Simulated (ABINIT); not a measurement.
# Quasiparticle gap of PbI2 (P-3m1) in ABINIT

Aim: the G0W0 gap of PbI2 (P-3m1) on PBE, step by step.

Program: ABINIT 10.8.3. Level of theory: PBE and many-body steps on it, plane waves. Results are calculated unless marked as measured.

### 1. The structure

Symmetry: P-3m1, No. 164, trigonal system. Conventional cell: a = 4.555 Å, b = 4.555 Å, c = 6.977 Å, α = 90.00°, β = 90.00°, γ = 120.00°. Nearest to Pb lie 6 I at 3.21 Å. I has 3 Pb at 3.21 Å nearest. Farther neighbours and most contacts between anions are not listed.

The cell and positions come from the Crystallography Open Database and are kept as given unless a step says otherwise. Spin-orbit coupling is left out unless a step names it.

### 2. Ground state

This step: ABINIT 10.8.3; DFT, PBE, plane waves, norm-conserving pseudopotentials.

The ground-state density comes first.

run.abi reads:

```
acell 3*1.0 Angstrom
rprim 
  4.554999999978 0.000000000005 0.000000000000
  -2.277499999993 3.944745714217 0.000000000000
  0.000000000000 0.000000000000 6.977000000000
ntypat 2
znucl 82 53
natom 3
typat 1 2 2
xred 
  0.000000000000 0.000000000000 0.000000000000
  0.333333333333 0.666666666667 0.265000000000
  0.666666666667 0.333333333333 0.735000000000
pp_dirpath "pseudos"
pseudos "Pb.upf, I.upf"
ecut 34
ngkpt 6 6 4
nshiftk 1
shiftk 0 0 0
kptopt 1
chksymbreak 0
nband 41
occopt 1
tolvrs 1e-10
nstep 60
prtwf 0
optforces 0
optstress 0
indata_prefix "in"
outdata_prefix "out"
tmpdata_prefix "tmp"
```

Run with:

```
> OMP_NUM_THREADS=1 mpirun -n 8 abinit run.abi > log
```

Numbers of over 12 decimals in the logs are rounded to 6 here.

The program printed:

```text
.Version 10.8.3 of ABINIT. v10.8.2 released Aug 2026.

 Symmetries : space group P-3 m 1 (#164); Bravais hP (primitive hexag.)
================================================================================
 Values of the parameters that define the memory need of the present run
     intxc =       0    ionmov =       0      iscf =       7    lmnmax =       8
     lnmax =       8     mgfft =      72  mpssoang =       4    mqgrid =    3461
     natom =       3  nloc_mem =       1    nspden =       1   nspinor =       1
    nsppol =       1      nsym =      12    n1xccc =    2501    ntypat =       2
    occopt =       1   xclevel =       2
-    mband =          41        mffmem =           1         mkmem =           3
       mpw =        8025          nfft =      165888          nkpt =          24
================================================================================
  Rough estimation (10% accuracy) of disk space for files :
================================================================================

--------------------------------------------------------------------------------
------------- Echo of variables that govern the present computation ------------
--------------------------------------------------------------------------------
 -outvars: echo values of preprocessed input variables --------
            acell      1.8897261259E+00  1.8897261259E+00  1.8897261259E+00 Bohr

      chksymbreak           0
             ecut      3.40000000E+01 Hartree
-          fftalg         312

              ixc     -101130
              kpt      0.00000000E+00  0.00000000E+00  0.00000000E+00
                       1.66666667E-01  0.00000000E+00  0.00000000E+00
                       3.33333333E-01  0.00000000E+00  0.00000000E+00
                       5.00000000E-01  0.00000000E+00  0.00000000E+00
                       1.66666667E-01  1.66666667E-01  0.00000000E+00
                       3.33333333E-01  1.66666667E-01  0.00000000E+00
                       3.33333333E-01  3.33333333E-01  0.00000000E+00
                       0.00000000E+00  0.00000000E+00  2.50000000E-01
                       1.66666667E-01  0.00000000E+00  2.50000000E-01
   [... 13 further rows ...]
                       3.33333333E-01  1.66666667E-01  5.00000000E-01
                       3.33333333E-01  3.33333333E-01  5.00000000E-01
         kptrlatt        6    0    0      0    6    0      0    0    4
          kptrlen      5.16462150E+01
P           mkmem           3
            natom           3
            nband          41
            ngfft          48      48      72
             nkpt          24
            nstep          60
             nsym          12
           ntypat           2
              occ      2.000000  2.000000  2.000000  2.000000  2.000000  2.000000
                       2.000000  2.000000  2.000000  2.000000  2.000000  2.000000
                       2.000000  2.000000  2.000000  2.000000  2.000000  2.000000
                       2.000000  2.000000  2.000000  2.000000  2.000000  2.000000
                       2.000000  2.000000  2.000000  2.000000  2.000000  2.000000
                       2.000000  2.000000  2.000000  2.000000  2.000000  2.000000
                       0.000000  0.000000  0.000000  0.000000  0.000000
        optforces           0
        optstress           0
            prtwf           0
            rprim      4.5550000000E+00  5.0000000000E-12  0.0000000000E+00
[...]
spgroup         164

           tolvrs      1.00000000E-10

             xred      0.0000000000E+00  0.0000000000E+00  0.0000000000E+00
[...]
znucl       82.00000   53.00000

================================================================================

 chkinp: Checking input parameters for consistency.

================================================================================
== DATASET  1 ==================================================================
-   mpi_nproc: 8, omp_nthreads: 1 (-1 if OMP is not activated)

--- !DatasetInfo
iteration_state: {dtset: 1, }
dimensions: {natom: 3, nkpt: 24, mband: 41, nsppol: 1, nspinor: 1, nspden: 1, mpw: 8025, }
cutoff_energies: {ecut:  34.0, pawecutdg:  -1.0, }
electrons: {nelect:   7.20000000E+01, charge:   0.00000000E+00, occopt:   1.00000000E+00, tsmear:   1.00000000E-02, }

 Real(R)+Recip(G) space primitive vectors, cartesian coordinates (Bohr,Bohr^-1):
 R(1)=  8.6077025  0.0000000  0.0000000  G(1)=  0.1161750  0.0670737  0.0000000
 R(2)= -4.3038513  7.4544890  0.0000000  G(2)=  0.0000000  0.1341474  0.0000000
 R(3)=  0.0000000  0.0000000 13.1846192  G(3)=  0.0000000  0.0000000  0.0758460
 Unit cell volume ucvol=  8.4600459E+02 bohr^3
 Angles (23,13,12)=  9.00000000E+01  9.00000000E+01  1.20000000E+02 degrees

 getcut: wavevector=  0.0000  0.0000  0.0000  ngfft=  48  48  72
         ecut(hartree)=     34.000   => boxcut(ratio)=   2.08046

--- Pseudopotential description ------------------------------------------------
- Pb Generated using ONCVPSP code by D. R. Hamann
- 82.00000  22.00000  220131                  znucl, zion, pspdat
12 -101130 3 -1 1692                          pspcod,pspxc,lmax,lloc,mmax
     nproj     2     2     2     1
  pspatm : epsatm=   27.21822286
         --- l  ekb(1:nproj) -->
[...]
3    9.337611
 pspatm: atomic psp has been read  and splines computed

- I Generated using ONCVPSP code by D. R. Hamann
- 53.00000  25.00000  220131                  znucl, zion, pspdat
12 -101130 3 -1 1188                          pspcod,pspxc,lmax,lloc,mmax
     nproj     2     2     2     2
  pspatm : epsatm=   25.72445091
         --- l  ekb(1:nproj) -->
[...]
pspatm: atomic psp has been read  and splines computed

   5.66403298E+03                                ecore*ucvol(ha*bohr**3)
--------------------------------------------------------------------------------

_setup2: Arith. and geom. avg. npw (full set) are    8011.590    8011.586

================================================================================

--- !BeginCycle
iteration_state: {dtset: 1, }
solver: {iscf: 7, nstep: 60, nline: 4, wfoptalg: 0, }
tolerances: {tolvrs: 1.00E-10, }

     iter   Etot(hartree)      deltaE(h)  residm     vres2
 ETOT  1  -833.00231856157    -8.330E+02 1.084E+00 4.338E+02
 ETOT  2  -834.90180338063    -1.899E+00 7.595E-03 1.570E+01
 ETOT  3  -834.90477335230    -2.970E-03 1.826E-03 1.889E+00
 ETOT  4  -834.90510769772    -3.343E-04 5.393E-04 7.456E-01
 ETOT  5  -834.90522644409    -1.187E-04 1.639E-04 5.056E-02
 ETOT  6  -834.90522750166    -1.058E-06 8.121E-05 1.116E-02
 ETOT  7  -834.90522780638    -3.047E-07 5.874E-05 1.444E-03
 ETOT  8  -834.90522786029    -5.391E-08 5.852E-05 1.659E-04
 ETOT  9  -834.90522786887    -8.585E-09 3.703E-05 1.415E-05
 ETOT 10  -834.90522786934    -4.682E-10 3.353E-05 2.709E-07
 ETOT 11  -834.90522786941    -6.708E-11 1.973E-05 3.194E-09
 ETOT 12  -834.90522786937     3.365E-11 1.704E-05 1.802E-10
 ETOT 13  -834.90522786940    -2.990E-11 9.652E-06 1.943E-11

 At SCF step   13       vres2   =  1.94E-11 < tolvrs=  1.00E-10 =>converged.

--- !ResultsGS
iteration_state: {dtset: 1, }
comment   : Summary of ground state results
lattice_vectors:
- [  8.6077025,   0.0000000,   0.0000000, ]
- [ -4.3038513,   7.4544890,   0.0000000, ]
- [  0.0000000,   0.0000000,  13.1846192, ]
lattice_lengths: [   8.60770,    8.60770,   13.18462, ]
lattice_angles: [ 90.000,  90.000, 120.000, ] # degrees, (23, 13, 12)
lattice_volume:   8.4600459E+02
convergence: {deltae: -2.990E-11, res2:  1.943E-11, residm:  9.652E-06, diffor:  0.000E+00, }
etotal    :  -8.34905228E+02
entropy   :   0.00000000E+00
fermie    :   1.45798531E-01
cartesian_stress_tensor: null
pressure_GPa: null
xred      :
- [  0.0000E+00,   0.0000E+00,   0.0000E+00, Pb]
- [  3.3333E-01,   6.6667E-01,   2.6500E-01,  I]
- [  6.6667E-01,   3.3333E-01,   7.3500E-01,  I]
cartesian_forces: null
force_length_stats: {min: null, max: null, mean: null, }

 Integrated electronic density in atomic spheres:
 ------------------------------------------------
 Atom  Sphere_radius  Integrated_density
[...]
2        2.00000         20.72750398
    3        2.00000         20.72750398
================================================================================

 ----iterations are completed or convergence reached----

 Mean square residual over all n,k,spin=   10.894E-09; max=  96.516E-07
 reduced coordinates (array xred) for    3 atoms
       0.000000000000      0.000000000000      0.000000000000
       0.333333333333      0.666666666667      0.265000000000
       0.666666666667      0.333333333333      0.735000000000
 rms dE/dt=  0.0000E+00; max dE/dt=  0.0000E+00; dE/dt below (all hartree)
    1       0.000000000000      0.000000000000      0.000000000000
    2       0.000000000000      0.000000000000      0.000000000000
    3       0.000000000000      0.000000000000      0.000000000000

 cartesian coordinates (angstrom) at end:
    1      0.000000     0.000000     0.000000
    2     -2.67e-12     2.629830     1.848905
    3      2.277500     1.314915     5.128095
 length scales=  1.889726125908  1.889726125908  1.889726125908 bohr
              =  1.000000000000  1.000000000000  1.000000000000 angstroms
 prteigrs : about to open file out_EIG
 Fermi (or HOMO) energy (hartree) =   0.14580   Average Vxc (hartree)=  -0.31568
 Eigenvalues (hartree) for nkpt=  24  k points:
 kpt#   1, nband= 41, wtk=  0.00694, kpt=  0.0000  0.0000  0.0000 (reduced coord)
  -6.29119   -6.29116   -4.96319   -4.33282   -4.33278   -4.33273   -4.33273   -4.33269
  -4.33269   -2.82048   -2.82039   -2.82039   -1.46200   -1.46197   -1.46197   -1.46101
  -1.46101   -1.46050   -1.46050   -1.45974   -1.45942   -1.45942   -0.44660   -0.44660
  -0.44607   -0.44579   -0.44579   -0.30393   -0.27673   -0.10752    0.10351    0.10819
   0.10819    0.11148    0.11148    0.11960    0.23688    0.26993    0.26993    0.38184
   0.42292
 prteigrs : prtvol=0 or 1, do not print more k-points.

--- !EnergyTerms
iteration_state     : {dtset: 1, }
comment             : Components of total free energy in Hartree
kinetic             :  2.68710000128327E+02
hartree             :  3.12403823577432E+02
xc                  : -1.13202784043241E+02
Ewald energy        : -3.64183929011416E+02
psp_core            :  6.69503811814990E+00
local_psp           : -9.46646665652705E+02
non_local_psp       :  1.31928901404712E+00
total_energy        : -8.34905227869405E+02
total_energy_eV     : -2.27189286343432E+04
band_energy         : -1.37959483645717E+02

== END DATASET(S) ==============================================================
================================================================================

 -outvars: echo values of variables after computation  --------
           etotal     -8.3490522787E+02
            nband          41
             nkpt          24
          spgroup         164
 [... the other variables as echoed above ...]

 Calculation completed.
```

The job ended after 92 s (8 MPI ranks of AMD EPYC 7R43, shared host; peak memory 0.96 GiB).

Numbers from this step:

```
total energy               : -22718.9286 eV
gap                        : 2.233 eV
k of the valence top       : 0, 0, 0.5
k of the conduction bottom : 0, 0, 0.5
least direct gap           : 2.233 eV
```

The gap is direct, at (0.000, 0.000, 0.500).

[end of part 1 of 3]

[Paths, hosts, dates, memory and timing lines, banners, echoed tables and standing remarks are left out of the program output.]

[Logs are printed without paths, hosts, clocks, repeated set-up lines and the standing remarks that a program may print on its own settings, such as how far it seeks lower states.]

[Runs of the session that timed out or met a known fault of the program may be left out.]

[Hosts, paths, dates, database ids (printed as entryN), source tags and the programs' standing remarks are cut or masked in the printed files.]

[G0W0 gaps are taken among the corrected bands and points alone; a level outside them can change the order at an edge.]

[Where the unnamed code stands beside ABINIT at settings called matched, ABINIT's density can come from a denser mesh and the files from another edition; pairs whose starting gaps differed by over 0.03 eV were left out, so agreement reads better than it is.]
